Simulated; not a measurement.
## Pd3PbC (Pm-3m): a soft mode frozen in

Wanted: the energy along a soft mode of Pd3PbC (Pm-3m) and the structure at the end.

Program: an electronic-structure code. Level of theory: DFT PBEsol, scalar-relativistic, plane waves, PAW; PAW set soft_1. Results are calculated unless marked as measured.

Report form: the programs' logs are mostly left out.

## (1) Starting point

The structure is cubic, space group Pm-3m (No. 221). Conventional cell: a = 4.221 Å, b = 4.221 Å, c = 4.221 Å, α = 90.00°, β = 90.00°, γ = 90.00°. Pd has 2 C at 2.11 Å and 8 Pd at 2.98 Å and 4 Pb at 2.98 Å nearest. Nearest to Pb lie 12 Pd at 2.98 Å. Nearest to C lie 6 Pd at 2.11 Å. Farther neighbours are not listed.

## (2) Response at finite wavevector

The cell comes from relaxations at this level that are not shown. Stability and thermal properties need the whole zone. Linear response on a 4×4×4 q mesh gives force constants as far as a supercell of that size would.

File input.yaml:

```yaml
crystal:
  lattice:
    - [4.2208841651, 0.0, 0.0]
    - [0.0, 4.2208841651, 0.0]
    - [0.0, 0.0, 4.2208841651]
  atoms:
    - { symbol: Pd, position: [0.0, 0.5, 0.5] }
    - { symbol: Pd, position: [0.5, 0.5, 0.0] }
    - { symbol: Pd, position: [0.5, 0.0, 0.5] }
    - { symbol: Pb, position: [0.0, 0.0, 0.0] }
    - { symbol: C, position: [0.5, 0.5, 0.5] }
kpoints:
  mp_grid: { grid: [8, 8, 8] }
hamiltonian:
  xc: pbesol
  pseudopotentials: { kind: paw, paw: { folder: soft_1 }, xc_functional: pbe }
scf:
  occupations: { method: methfessel_paxton, width: 0.2 }
output:
  eigenvalues: true
phonons:
  method: dfpt
  qmesh: [4, 4, 4]
  temperatures: { t_max: 1000, t_step: 50 }
  qpath:
    path:
      - [[0.0, 0.0, 0.0], [0.0, 0.5, 0.0], [0.5, 0.5, 0.0], [0.0, 0.0, 0.0], [0.5, 0.5, 0.5], [0.0, 0.5, 0.0]]
      - [[0.5, 0.5, 0.5], [0.5, 0.5, 0.0]]
    npoints: 10
```

On the command line:

```console
> dft run input.yaml --threads 4 --pin off --max-ram 10240MiB --backend cpu --events-out ev --progress --plain --runs-dir out
```

Elapsed: 21 min, on 4 threads of Arm Neoverse V2, shared host; peak memory 3.9 GiB.

This step gave:

- volume per atom: 15.04 Å³
- gap on the k-mesh: 0 eV
- sum-rule residual before enforcement: 7.76e-5 eV/Å²
- lowest frequency on the path: -62.50 cm⁻¹
- point group: m-3m
- highest frequency on the path or at a solved wavevector: 553.1 cm⁻¹
- highest optical mode at the zone centre (no LO-TO term): 305.9 cm⁻¹
- lowest optical zone-centre mode: -31.44 cm⁻¹
- lowest mode on the q mesh (acoustic modes at Γ apart): -53 cm⁻¹

Frequencies (cm⁻¹) solved at each irreducible wavevector; negative means imaginary. Frequencies by wavevector, by row:

| q in reciprocal lattice units | star | mode 1 | mode 2 | mode 3 | mode 4 | mode 13 | mode 14 | mode 15 |
| --- | --- | --- | --- | --- | --- | --- | --- | --- |
| 0 0 0 | 1 | -31.4 | -31.4 | -31.4 | 0 | 305.9 | 305.9 | 305.9 |
| 0 0 0.25 | 6 | -42.3 | -42.3 | 32.3 | 45.5 | 326.2 | 326.2 | 448.2 |
| 0 0 -0.5 | 3 | 28.2 | 36 | 36 | 56.9 | 336.3 | 336.3 | 522.3 |
| 0 0.25 0.25 | 12 | -53 | -48.6 | 13.3 | 44.6 | 328.2 | 435.4 | 466.6 |
| 0 0.25 -0.5 | 12 | -27.3 | 31.2 | 35 | 38.4 | 339.2 | 459.7 | 532 |
| 0 -0.5 -0.5 | 3 | -31.2 | -31.2 | 22.4 | 22.4 | 354.3 | 541.5 | 541.5 |
| 0.25 0.25 0.25 | 8 | -49.6 | -9 | -9 | 39 | 434.9 | 466.3 | 466.3 |
| 0.25 0.25 -0.5 | 12 | -3.4 | 4.7 | 21.7 | 45.1 | 461.7 | 468.5 | 537.2 |
| 0.25 -0.5 -0.5 | 6 | 11.6 | 11.6 | 28.4 | 53.6 | 474.5 | 544.5 | 544.5 |
| -0.5 -0.5 -0.5 | 1 | 22.8 | 22.8 | 22.8 | 74.6 | 553.1 | 553.1 | 553.1 |

Interpolated from a 4×4×4 q mesh. Phonon branches along the path, in cm⁻¹:

| point | branch 1 | branch 2 | branch 3 | branch 4 | branch 12 | branch 13 | branch 14 | branch 15 |
| --- | --- | --- | --- | --- | --- | --- | --- | --- |
| Γ | -31 | -31 | -31 | 0 | 97 | 306 | 306 | 306 |
| halfway | -42 | -42 | 32 | 46 | 127 | 326 | 326 | 448 |
| X | 28 | 36 | 36 | 57 | 138 | 336 | 336 | 522 |
| halfway | -27 | 31 | 35 | 38 | 148 | 339 | 460 | 532 |
| M | -31 | -31 | 22 | 22 | 162 | 354 | 542 | 542 |
| halfway | -53 | -49 | 13 | 45 | 133 | 328 | 435 | 467 |
| Γ | -31 | -31 | -31 | 0 | 97 | 306 | 306 | 306 |
| halfway | -50 | -9 | -9 | 39 | 157 | 435 | 466 | 466 |
| R | 23 | 23 | 23 | 75 | 212 | 553 | 553 | 553 |
| halfway | -3 | 5 | 22 | 45 | 173 | 462 | 468 | 537 |
| X | 28 | 36 | 36 | 57 | 138 | 336 | 336 | 522 |
| jump to R | 23 | 23 | 23 | 75 | 212 | 553 | 553 | 553 |
| halfway | 12 | 12 | 28 | 54 | 192 | 474 | 544 | 544 |
| M | -31 | -31 | 22 | 22 | 162 | 354 | 542 | 542 |

Symmetry leaves 10 wavevectors to solve. The lowest mode among them, the acoustic zeros apart, lies at q = (0, 0.25, 0.25) and is imaginary, 53.0i cm⁻¹, so the energy falls along it. Between them the interpolated path dips to 63i cm⁻¹.

## (3) The mode frozen in, largest atomic shift 0 Å

The mode followed lies at Γ with frequency 31.4i cm⁻¹ and is 3-fold degenerate, one of the unstable modes though not the softest. At small amplitude the distorted cell has space group no. 160 by a symmetry search on the positions. The undistorted cell that holds it gives the zero of energy on the same k mesh.

input.yaml, the sections that differ from step 2:

```yaml
output:
  forces: true
  stress: true
  eigenvalues: true
# crystal, kpoints, hamiltonian, scf: as in step 2
# phonons: removed
```

Run time: 1.6 s. Hardware: 4 threads; peak memory 0.48 GiB; 5.8 s of CPU time.

Numbers from this step:

```
pressure                         : -2.04e-4 GPa
energy from the undistorted cell : 0 meV/atom
```

The run ends at a pressure of 0.00 GPa.

## (4) The mode frozen in, largest atomic shift 0.04 Å

The atoms are moved along the unstable eigenvector, the largest shift by 0.04 Å, with the cell fixed.

input.yaml, the sections that differ from step 3:

```yaml
crystal:
  lattice:
    - [4.2208841651, 0.0, 0.0]
    - [0.0, 4.2208841651, 0.0]
    - [0.0, 0.0, 4.2208841651]
  atoms:
    - { symbol: Pd, position: [-0.0026847404, 0.4987641976, 0.4987641976] }
    - { symbol: Pd, position: [0.5012358024, 0.4987641976, 0.0026847404] }
    - { symbol: Pd, position: [0.5012358024, 0.0026847404, 0.4987641976] }
    - { symbol: Pb, position: [0.0004266337, -0.0004266337, -0.0004266337] }
    - { symbol: C, position: [0.4945286319, 0.5054713681, 0.5054713681] }
# kpoints, hamiltonian, scf, output: as in step 3
```

Run time: 4.6 s. Hardware: 4 threads; peak memory 0.5 GiB.

This step gave:

```
pressure                         : 0.007871 GPa
energy from the undistorted cell : -0.024 meV/atom
```

The energy, extrapolated to zero smearing, is -0.02 meV/atom against the undistorted cell.

The run ends at a pressure of 0.01 GPa, with forces up to 0.0047 eV/Å.

## (5) Energy along the mode, all amplitudes (two of the runs are shown above)

An imaginary frequency means negative curvature, so the energy should fall and then rise again as anharmonic terms take over.

This step gave:

| Property | Result |
| --- | --- |
| depth at the lowest point sampled | 0.024 meV/atom |
| largest atomic shift at that point | 0.04 Å |

Energy from the parent against largest atomic shift:

| largest atomic shift (Å) | energy from the parent (meV/atom) |
| --- | --- |
| 0.000 | 0 |
| 0.040 | -0.024 |
| 0.080 | -0.018 |
| 0.140 | 0.498 |
| 0.220 | 3.58 |
| 0.320 | 15.4 |

Displacement at unit largest shift by atom:

| atom | x (Å) | y (Å) | z (Å) | size |
| --- | --- | --- | --- | --- |
| Pd1 | -0.283 | -0.130 | -0.130 | 0.337 |
| Pd2 | 0.130 | -0.130 | 0.283 | 0.337 |
| Pd3 | 0.130 | 0.283 | -0.130 | 0.337 |
| Pb4 | 0.045 | -0.045 | -0.045 | 0.078 |
| C5 | -0.577 | 0.577 | 0.577 | 0.999 |

The lowest of the steps tried is at 0.04 Å, 0.024 meV/atom below the parent; the bottom of the well need not coincide with a step.

## (6) Relaxation from the frozen mode

Starting from the lowest point found, all atoms and the cell are let go, so that strain and other modes of the same symmetry can join in.

input.yaml, as its differences from that of step 4:

```diff
@@ -22 +22,6 @@
   eigenvalues: true
+relax:
+  adjacent_minimum: "off"
+  f_tol: 0.002
+  max_steps: 120
+  cell: { stress_tol: 0.03 }
```

Elapsed: 41 s, on 4 threads; peak memory 0.55 GiB; 2.7 min of CPU time.

Relaxation path:

| step | energy less that of the first step (eV) | largest force component (eV/Å) | pressure (GPa) | volume (Å³) |
| --- | --- | --- | --- | --- |
| 1 | 0.0000 | 0.0043 | 0.01 | 75.20 |
| 2 | 0.0000 | 0.0025 | 0.00 | 75.20 |
| 3 | 0.0000 | 0.0051 | 0.01 | 75.20 |
| 4 | 0.0000 | 0.0054 | -0.01 | 75.20 |
| 5 | -0.0001 | 0.0039 | -0.02 | 75.21 |
| 6 | 0.0004 | 0.0166 | 0.17 | 75.15 |
| 7 | -0.0001 | 0.0024 | 0.00 | 75.21 |
| 8 | -0.0001 | 0.0006 | 0.00 | 75.21 |
| 9* | -0.0002 | 0.0006 | 0.00 | 75.21 |

Relaxation steps marked * repeat the geometry before them on a plane-wave basis chosen anew for their cell, so energy and pressure can jump there. Relaxation step 6 was tried and not accepted.

The run keeps the 6 symmetry operations that it works with, so distortions that break them were not tested.

| conventional cell, symmetrised | before | after | change |
| --- | --- | --- | --- |
| a (Å) | 5.969 | 5.977 | +0.1 % |
| b (Å) | 5.969 | 5.977 | +0.1 % |
| c (Å) | 7.311 | 7.294 | -0.2 % |
| volume (Å³/atom) | 15.04 | 15.04 | +0.0 % |

The atoms that moved most (Å, as changes of fractional coordinates times the final cell):

| atom | dx | dy | dz | length |
| --- | --- | --- | --- | --- |
| C5 | -0.017 | 0.017 | 0.017 | 0.029 |
| Pd2 | 0.009 | -0.009 | 0.008 | 0.015 |
| Pd3 | 0.009 | 0.008 | -0.009 | 0.015 |
| Pd1 | -0.008 | -0.009 | -0.009 | 0.015 |
| Pb4 | 0.007 | -0.007 | -0.007 | 0.012 |

Final coordinates:

```xyz
5
Lattice="4.2211 0.0050 0.0050 0.0050 4.2211 -0.0050 0.0050 -0.0050 4.2211" Properties=species:S:1:pos:R:3 pbc="T T T"
Pd   -0.0138    2.0940    2.0940
Pd    2.1271    2.0991    0.0189
Pd    2.1271    0.0189    2.0991
Pb    0.0085   -0.0085   -0.0085
C     2.0758    2.1504    2.1504
```

Numbers from this step:

```yaml
pressure: -0.002129 GPa
```

The distorted start has space group R3m; the relaxation ends in R3m.

## (7) The new phase in its own primitive cell

The relaxed structure is symmetrised, reduced to its primitive cell and relaxed tightly, as its phonons need.

input.yaml, the sections that differ from step 6:

```yaml
crystal:
  lattice:
    - [2.9883347846, 1.7253158923, 2.4312526201]
    - [-2.9883347846, 1.7253158923, 2.4312526201]
    - [0.0, -3.4506317846, 2.4312526201]
  atoms:
    - { symbol: Pd, position: [0.5033150328, 0.5033150328, 0.9955405099] }
    - { symbol: Pd, position: [0.5033150328, 0.9955405099, 0.5033150328] }
    - { symbol: Pd, position: [0.9955405099, 0.5033150328, 0.5033150328] }
    - { symbol: Pb, position: [0.002022814, 0.002022814, 0.002022814] }
    - { symbol: C, position: [0.4905487406, 0.4905487406, 0.4905487406] }
kpoints:
  mp_grid: { grid: [9, 9, 9] }
relax:
  adjacent_minimum: "off"
  f_tol: 0.001
  max_steps: 60
  cell: { stress_tol: 0.01 }
# hamiltonian, scf, output: as in step 6
```

Wall time 44 s (4 threads); peak memory 0.6 GiB.

The steps of the relaxation:

| step | energy less that of the first step (eV) | largest force component (eV/Å) | pressure (GPa) | volume (Å³) |
| --- | --- | --- | --- | --- |
| 1 | 0.0000 | 0.0043 | -0.08 | 75.21 |
| 2 | 0.0000 | 0.0035 | 0.03 | 75.16 |
| 3 | 0.0000 | 0.0037 | 0.00 | 75.17 |
| 4 | 0.0000 | 0.0038 | 0.00 | 75.18 |
| 5 | 0.0000 | 0.0041 | -0.03 | 75.19 |
| 6 | 0.0000 | 0.0009 | 0.00 | 75.18 |
| 7 | 0.0000 | 0.0001 | 0.00 | 75.18 |
| 8* | 0.0000 | 0.0001 | 0.00 | 75.18 |

Relaxation steps marked * repeat the geometry before them on a plane-wave basis chosen anew for their cell, so energy and pressure can jump there.

Forces are held to the 6 operations that the run works with; a distortion that breaks them can't arise in this run.

| conventional cell, symmetrised | before | after | change |
| --- | --- | --- | --- |
| a (Å) | 5.977 | 5.978 | +0.0 % |
| b (Å) | 5.977 | 5.978 | +0.0 % |
| c (Å) | 7.294 | 7.288 | -0.1 % |
| volume (Å³/atom) | 15.04 | 15.04 | -0.0 % |

Final coordinates:

```cif
data_structure
_symmetry_space_group_name_H-M 'P 1'
_symmetry_Int_Tables_number 1
_cell_length_a 4.2205
_cell_length_b 4.2205
_cell_length_c 4.2205
_cell_angle_alpha 90.177
_cell_angle_beta 90.177
_cell_angle_gamma 90.177
_cell_volume 75.18
loop_
_atom_site_label
_atom_site_type_symbol
_atom_site_fract_x
_atom_site_fract_y
_atom_site_fract_z
_atom_site_occupancy
Pd1 Pd 0.50385 0.50385 0.99511 1
Pd2 Pd 0.50385 0.99511 0.50385 1
Pd3 Pd 0.99511 0.50385 0.50385 1
Pb4 Pb 0.00247 0.00247 0.00247 1
C5 C 0.48945 0.48945 0.48945 1
```

This step gave:

* pressure: -0.001137 GPa

The largest force component left is 0.087 meV/Å and the pressure is -0.001 GPa, within the tolerances set. The cell now holds 15.04 Å³/atom.

## (8) Modes of the new phase, k-mesh 9×9×9

A relaxed structure may still be a saddle point, so its zone-centre modes are computed. No field response is asked, since the mesh shows no gap.

input.yaml, the sections that differ from step 7:

```yaml
crystal:
  lattice:
    - [2.9889482395, 1.7256700707, 2.4291849489]
    - [-2.9889482395, 1.7256700707, 2.4291849489]
    - [0.0, -3.4513401413, 2.4291849489]
  atoms:
    - { symbol: Pd, position: [0.503853324, 0.503853324, 0.9951130992] }
    - { symbol: Pd, position: [0.503853324, 0.9951130992, 0.503853324] }
    - { symbol: Pd, position: [0.9951130992, 0.503853324, 0.503853324] }
    - { symbol: Pb, position: [0.0024720927, 0.0024720927, 0.0024720927] }
    - { symbol: C, position: [0.4894502901, 0.4894502901, 0.4894502901] }
output:
  eigenvalues: true
phonons:
  method: dfpt
# kpoints, hamiltonian, scf: as in step 7
# relax: removed
```

Run time: 2.3 min. Hardware: 4 threads; peak memory 2 GiB; 8.6 min of CPU time.

Numbers from this step:

| Item | Value |
| --- | --- |
| sum-rule residual before enforcement | 7.94e-5 eV/Å² |
| point group | 3m |
| highest optical mode at the zone centre (no LO-TO term) | 319.3 cm⁻¹ |
| lowest optical zone-centre mode | 43.53 cm⁻¹ |

Patterns of degenerate modes are one choice out of their space. Modes at Γ, with each element's share of the kinetic energy:

| mode | frequency (cm⁻¹) | symmetry | Pd % | Pb % | C % |
| --- | --- | --- | --- | --- | --- |
| 1 | 0.0 | acoustic | 59 | 38 | 2 |
| 2 | 0.0 | acoustic | 59 | 38 | 2 |
| 3 | 0.0 | acoustic | 59 | 38 | 2 |
| 4 | 43.5 | E | 75 | 6 | 19 |
| 5 | 43.5 | E | 75 | 6 | 19 |
| 6 | 50.8 | A1 | 73 | 9 | 18 |
| 7 | 68.7 | A2 | 100 | 0 | 0 |
| 8 | 72.0 | E | 98 | 1 | 0 |
| 9 | 72.0 | E | 98 | 1 | 0 |
| 10 | 98.8 | E | 45 | 54 | 1 |
| 11 | 98.8 | E | 45 | 54 | 1 |
| 12 | 102.3 | A1 | 47 | 52 | 1 |
| 13 | 318.2 | E | 22 | 0 | 77 |
| 14 | 318.2 | E | 22 | 0 | 77 |
| 15 | 319.3 | A1 | 22 | 0 | 78 |

Displacements in mode 5 (43.5 cm⁻¹), the largest set to 1:
```
Pd1 -0.27  0.00  0.00
Pd2  0.21 -0.28 -0.25
Pd3  0.21  0.28  0.25
Pb4 -0.13  0.00  0.00
C5   1.00  0.01  0.00
```

Displacements in mode 6 (50.8 cm⁻¹), the largest set to 1:
```
Pd1  0.00  0.38 -0.07
Pd2  0.33 -0.19 -0.07
Pd3 -0.33 -0.19 -0.07
Pb4  0.00  0.00  0.17
C5   0.00  0.00 -1.00
```

Before it was imposed, the acoustic sum rule was missed by 7.9e-5 eV/Å². Small misses are needed for a sound result but don't prove that mesh and cutoff are converged. The lowest optical mode is real, 43.5 cm⁻¹.

## (9) What came out

| Property | Result |
| --- | --- |
| unstable mode of the parent | q = (0, 0, 0), 31i cm⁻¹ |
| depth at the lowest point sampled | 0.024 meV/atom |
| largest atomic shift at that point | 0.04 Å |
| space group reached (within 0.01 Å) | R3m |
| energy gained over the parent (first relaxation, on the mesh of the frozen mode) | 0.0592 meV/atom |
| volume per atom, phase reached | 15.0 Å³ |
| lowest optical zone-centre mode, phase reached | 43.5 cm⁻¹ |
| highest optical mode at the zone centre (no LO-TO term), phase reached | 319 cm⁻¹ |

What this shows: Along this mode the structure falls into R3m, 0.0592 meV/atom below the parent. At the parent's cell the well is 0.024 meV/atom deep on the steps tried, with its lowest point at a shift of 0.04 Å. Relaxing atoms and cell changes the gain by +0.04 meV/atom against the lowest step (energies at zero smearing). The new phase has no imaginary mode at the zone centre of its cell; other wavevectors were not checked. How so shallow a well moves with the k mesh was not tested. Of the 4 patterns followed to their end from this parent, this one ends 1.10 meV/atom above the lowest, Pmma. Each path keeps the symmetry of its pattern, so a lower phase may lie along a pattern not tried. With no gap, or one that is small against the smearing, the frequencies hang on the k mesh and the smearing, most of all near Kohn anomalies. Spin-orbit coupling is left out, which can matter for the heavy elements here. The PAW files were made for PBE and serve the other functionals too.

[Logs are printed without paths, hosts, clocks, repeated set-up lines and the standing remarks that a program may print on its own settings, such as how far it seeks lower states.]

[Hosts, paths, dates, database ids (printed as entryN), source tags and the programs' standing remarks are cut or masked in the printed files.]
